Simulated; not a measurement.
## GdScSi: parallel and opposed starts

A self-consistent run ends on one state, which hangs on the start. Several orders of GdScSi are therefore started and their energies compared.

Calculated with an electronic-structure code; PBEsol with U = 6 eV on Gd f; plane-wave spin-polarised DFT, collinear, default PAW files, self-consistent single point.

Most raw output is cut from this account.

In doubt: couplings from runs with rigid moments are approximate, which bears on exchange couplings and what follows from them.

### Step 1. Set-up

It takes space group I4/mmm (No. 139, tetragonal). The conventional cell has a = 4.228 Å, b = 4.228 Å, c = 15.584 Å, α = 90.00°, β = 90.00°, γ = 90.00°. Nearest to Gd lie 5 Si at 3.07 to 3.10 Å. Nearest to Sc lie 4 Si at 2.87 Å and 4 Sc at 2.99 Å. Nearest to Si lie 4 Sc at 2.87 Å and 5 Gd at 3.07 to 3.10 Å. Farther neighbours are not listed.

### Step 2. Start 1: ferro ++

The first start has every moment pointing the same way.

Input file input.yaml:

```yaml
crystal:
  lattice:
    - [-2.1139590792, 2.1139590792, 7.7917795605]
    - [2.1139590792, -2.1139590792, 7.7917795605]
    - [2.1139590792, 2.1139590792, -7.7917795605]
  atoms:
    - { symbol: Gd, position: [0.67821398, 0.67821398, 0.0], spin: 7.0 }
    - { symbol: Gd, position: [0.32178602, 0.32178602, 0.0], spin: 7.0 }
    - { symbol: Sc, position: [0.0, 0.5, 0.5] }
    - { symbol: Sc, position: [0.5, 0.0, 0.5] }
    - { symbol: Si, position: [0.87551332, 0.87551332, 0.0] }
    - { symbol: Si, position: [0.12448668, 0.12448668, 0.0] }
magnetization:
  spin_polarized: true
kpoints:
  mp_grid: { grid: [14, 14, 14] }
hamiltonian:
  xc: pbesol
  hubbard:
    sites: [{ species: Gd, l: f, u_eff: 6.0 }]
    projectors: ortho-atomic
scf:
  occupations: { method: fermi_dirac, width: 0.1 }
  lower_state_search: "off"
checkpoint:
  write: ground.run
  compress: false
  write_wavefunctions: false
  write_every: 100000
```

The run is started by

```sh
$ dft run input.yaml --threads 8 --pin off --max-ram 15360MiB --backend cpu --events-out ev --progress --plain --runs-dir out
```

Elapsed: 60 s, on 8 threads of Arm Neoverse V1, shared host; peak memory 2.8 GiB.

Site moment by atom:

```
atom  site moment (μB)
 Gd1              7.27
 Gd2              7.27
 Sc3              0.11
 Sc4              0.11
 Si5             -0.05
 Si6             -0.05
```

The run ends ferromagnetic, with moments up to 7.27 μB.

### Step 3. Order 2, typed as antiferro +−

Now an order with opposed moments, at the same cutoff and smearing.

Changes to input.yaml since step 2:

```diff
@@ -7,3 +7,3 @@
     - { symbol: Gd, position: [0.67821398, 0.67821398, 0.0], spin: 7.0 }
-    - { symbol: Gd, position: [0.32178602, 0.32178602, 0.0], spin: 7.0 }
+    - { symbol: Gd, position: [0.32178602, 0.32178602, 0.0], spin: -7.0 }
     - { symbol: Sc, position: [0.0, 0.5, 0.5] }
```

Elapsed: 96 s, on 8 threads; peak memory 2.9 GiB; 12 min of CPU time.

Site moment by atom:

| atom | site moment (μB) |
| --- | --- |
| Gd1 | 7.12 |
| Gd2 | -7.12 |
| Sc3 | 0.00 |
| Sc4 | 0.00 |
| Si5 | 0.03 |
| Si6 | -0.03 |

The run ends antiferromagnetic, with moments up to 7.12 μB, 26.1 meV an atom above the first run in free energy.

### Step 4. Order 3, typed as antiferro q=(1/2,1/2,1/2) +−−+

Wavevectors q are in fractions of the reciprocal vectors of the first cell as typed.

This order needs a doubled cell of 12 atoms.

input.yaml, the sections that differ from step 3:

```yaml
crystal:
  lattice:
    - [-4.2279181584, 4.2279181584, 15.583559121]
    - [0.0, 0.0, 15.583559121]
    - [0.0, 4.2279181584, 0.0]
  atoms:
    - { symbol: Gd, position: [0.0, 0.67821398, 0.0], spin: 7.0 }
    - { symbol: Gd, position: [0.5, 0.67821398, 0.0], spin: -7.0 }
    - { symbol: Gd, position: [0.0, 0.32178602, 0.0], spin: -7.0 }
    - { symbol: Gd, position: [0.5, 0.32178602, 0.0], spin: 7.0 }
    - { symbol: Sc, position: [0.5, 0.5, 0.5] }
    - { symbol: Sc, position: [0.0, 0.5, 0.5] }
    - { symbol: Sc, position: [0.0, 0.0, 0.5] }
    - { symbol: Sc, position: [0.5, 0.0, 0.5] }
    - { symbol: Si, position: [0.0, 0.87551332, 0.0] }
    - { symbol: Si, position: [0.5, 0.87551332, 0.0] }
    - { symbol: Si, position: [0.0, 0.12448668, 0.0] }
    - { symbol: Si, position: [0.5, 0.12448668, 0.0] }
kpoints:
  mp_grid: { grid: [7, 14, 14] }
# magnetization, hamiltonian, scf, checkpoint: as in step 3
```

The job ended after 1.7 min (8 threads; peak memory 6.1 GiB; 12 min of CPU time).

Site moment by atom:

```
atom  site moment (μB)
 Gd1              7.26
 Gd2             -7.26
 Gd3             -7.26
 Gd4              7.26
 Sc5              0.00
 Sc6              0.00
 Sc7              0.00
 Sc8              0.00
 Si9             -0.04
Si10              0.04
Si11              0.04
Si12             -0.04
```

The run ends antiferromagnetic, with moments up to 7.26 μB, 3.86 meV an atom above the first run in free energy.

### Step 5. Start 4: antiferro q=(0,0,1/2) +−+−

A self-consistent run from these starting moments shows which magnetic state they lead to.

This order needs a doubled cell of 12 atoms.

This run holds the same structure in another cell (a 16.691 → 8.346 Å, b 15.584 → 8.346 Å, c 4.228 → 16.691 Å, α 90.0 → 150.7°, β 75.3 → 150.7°, γ 21.0 → 42.0°).

input.yaml, the sections that differ from step 4:

```yaml
crystal:
  lattice:
    - [-2.1139590792, 2.1139590792, 7.7917795605]
    - [2.1139590792, -2.1139590792, 7.7917795605]
    - [4.2279181584, 4.2279181584, -15.583559121]
  atoms:
    - { symbol: Gd, position: [0.67821398, 0.67821398, 0.0], spin: 7.0 }
    - { symbol: Gd, position: [0.67821398, 0.67821398, 0.5], spin: -7.0 }
    - { symbol: Gd, position: [0.32178602, 0.32178602, 0.0], spin: 7.0 }
    - { symbol: Gd, position: [0.32178602, 0.32178602, 0.5], spin: -7.0 }
    - { symbol: Sc, position: [0.0, 0.5, 0.25] }
    - { symbol: Sc, position: [0.0, 0.5, 0.75] }
    - { symbol: Sc, position: [0.5, 0.0, 0.25] }
    - { symbol: Sc, position: [0.5, 0.0, 0.75] }
    - { symbol: Si, position: [0.87551332, 0.87551332, 0.0] }
    - { symbol: Si, position: [0.87551332, 0.87551332, 0.5] }
    - { symbol: Si, position: [0.12448668, 0.12448668, 0.0] }
    - { symbol: Si, position: [0.12448668, 0.12448668, 0.5] }
kpoints:
  mp_grid: { grid: [14, 14, 7] }
# magnetization, hamiltonian, scf, checkpoint: as in step 4
```

Wall time 2.4 min (8 threads); peak memory 8.9 GiB; 18 min of CPU time.

The run ends antiferromagnetic, with moments up to 7.15 μB, 22.5 meV an atom above the first run in free energy.

### Step 6. Start 5: antiferro q=(0,1/2,0) +−+−

The density is converged from the given moments; the state reached depends on that start.

This order needs a doubled cell of 12 atoms.

This run holds the same structure in another cell (b 8.346 → 16.691 Å, c 16.691 → 8.346 Å).

input.yaml, the sections that differ from step 5:

```yaml
crystal:
  lattice:
    - [-2.1139590792, 2.1139590792, 7.7917795605]
    - [4.2279181584, -4.2279181584, 15.583559121]
    - [2.1139590792, 2.1139590792, -7.7917795605]
  atoms:
    - { symbol: Gd, position: [0.67821398, 0.33910699, 0.0], spin: 7.0 }
    - { symbol: Gd, position: [0.67821398, 0.83910699, 0.0], spin: -7.0 }
    - { symbol: Gd, position: [0.32178602, 0.16089301, 0.0], spin: 7.0 }
    - { symbol: Gd, position: [0.32178602, 0.66089301, 0.0], spin: -7.0 }
    - { symbol: Sc, position: [0.0, 0.25, 0.5] }
    - { symbol: Sc, position: [0.0, 0.75, 0.5] }
    - { symbol: Sc, position: [0.5, 0.0, 0.5] }
    - { symbol: Sc, position: [0.5, 0.5, 0.5] }
    - { symbol: Si, position: [0.87551332, 0.43775666, 0.0] }
    - { symbol: Si, position: [0.87551332, 0.93775666, 0.0] }
    - { symbol: Si, position: [0.12448668, 0.06224334, 0.0] }
    - { symbol: Si, position: [0.12448668, 0.56224334, 0.0] }
kpoints:
  mp_grid: { grid: [14, 7, 14] }
# magnetization, hamiltonian, scf, checkpoint: as in step 5
```

It took 3.1 min on 8 threads; peak memory 12 GiB.

The run ends antiferromagnetic, with moments up to 7.18 μB, 18.9 meV an atom above the first run in free energy.

### Step 7. Energies of the orders

Lowest of the starts tried; no proof of the ground state. Ranking, by row:

```
                   typed order        final state  order kept  energy over the lowest (meV an atom)  energy (meV a magnetic atom)  largest moment (μB)  net moment (μB a cell)  atoms
                      ferro ++      ferromagnetic         yes                                     0                             0                7.268                   15.69      6
antiferro q=(1/2,1/2,1/2) +--+  antiferromagnetic         yes                                 3.859                         11.58                7.257                       0     12
    antiferro q=(0,1/2,0) +-+-  antiferromagnetic         yes                                 18.87                         56.62                7.183                       0     12
    antiferro q=(0,0,1/2) +-+-  antiferromagnetic         yes                                 22.46                         67.39                7.148                       0     12
                  antiferro +-  antiferromagnetic         yes                                 26.05                         78.15                7.122                       0      6
```

### Step 8. Against a Heisenberg model

Couplings from a run on the lowest state (rigid moments), the nearest shells, then any above a tenth of the largest J:

```
 pair  distance (Å)  mean J (meV)  range within the shell (meV)
Gd–Gd          3.73          10.7                             0
Gd–Gd          4.23          3.28                             0
Gd–Gd          5.55         0.494                             0
Gd–Gd          5.98         0.483                             0
Gd–Gd          6.98         0.368                             0
Gd–Gd          7.05         0.243                             0
Gd–Gd          8.16       -0.0186                             0
Gd–Gd          8.35       0.00258                             0
```

With E = −Σ J e·e over ordered pairs, summed pair by pair out to 11.88 Å, the orders cost (meV a magnetic atom):

| typed order | self-consistent | from the couplings |
| --- | --- | --- |
| ferro ++ | 0.0 | 0.0 |
| antiferro q=(1/2,1/2,1/2) +--+ | 11.6 | 3.9 |
| antiferro q=(0,1/2,0) +-+- | 56.6 | 63.3 |
| antiferro q=(0,0,1/2) +-+- | 67.4 | 75.0 |
| antiferro +- | 78.2 | 93.7 |

### Step 9. Results

| Quantity | Value |
| --- | --- |
| lowest state found | ferromagnetic (typed ferro ++) |
| largest site moment in that state | 7.27 μB |
| net moment a cell in that state | 15.7 μB |
| next state | antiferromagnetic, 11.6 meV a magnetic atom higher |

**Reading.** Of the runs that finished, the ferromagnetic state from the start «ferro ++» lies lowest, with moments up to 7.27 μB, 12 meV a magnetic atom below the next, an antiferromagnetic state. The moments on Gd change by no more than 3 % between the orders, so they keep their size. The couplings rank the orders as the self-consistent runs do; the largest miss is 15.5 meV, on an order at 78.2 meV. These are free energies at a smearing of 0.1 eV; extrapolated to zero width the step to the next state is 19.3 meV a magnetic atom.

**Limits.** Only free energies at a smearing of 0.1 eV are compared; with states at the Fermi level the differences shift at zero width. Only 5 distinct collinear end states were compared; further patterns, canted and longer-period orders are not in the ranking. The cell is a computed entry of a database, at its computed volume; whether it is the phase that this substance takes at low temperature was not checked, so the results belong to this structure alone. The program's own search for lower states was off in the run that this rests on. The 4f shell is half filled, so it carries no orbital moment to first order.

[Logs and program files are shortened in this print: banners, set-up blocks, solver, clock and traceback lines can be left out without a mark of their own.]

[Logs are printed without paths, hosts, clocks, repeated set-up lines and the standing remarks that a program may print on its own settings, such as how far it seeks lower states.]

[Hosts, paths, dates, database ids (printed as entryN), source tags and the programs' standing remarks are cut or masked in the printed files.]

[Where a cell is said to come from a database of computed structures, the database is the Materials Project.]
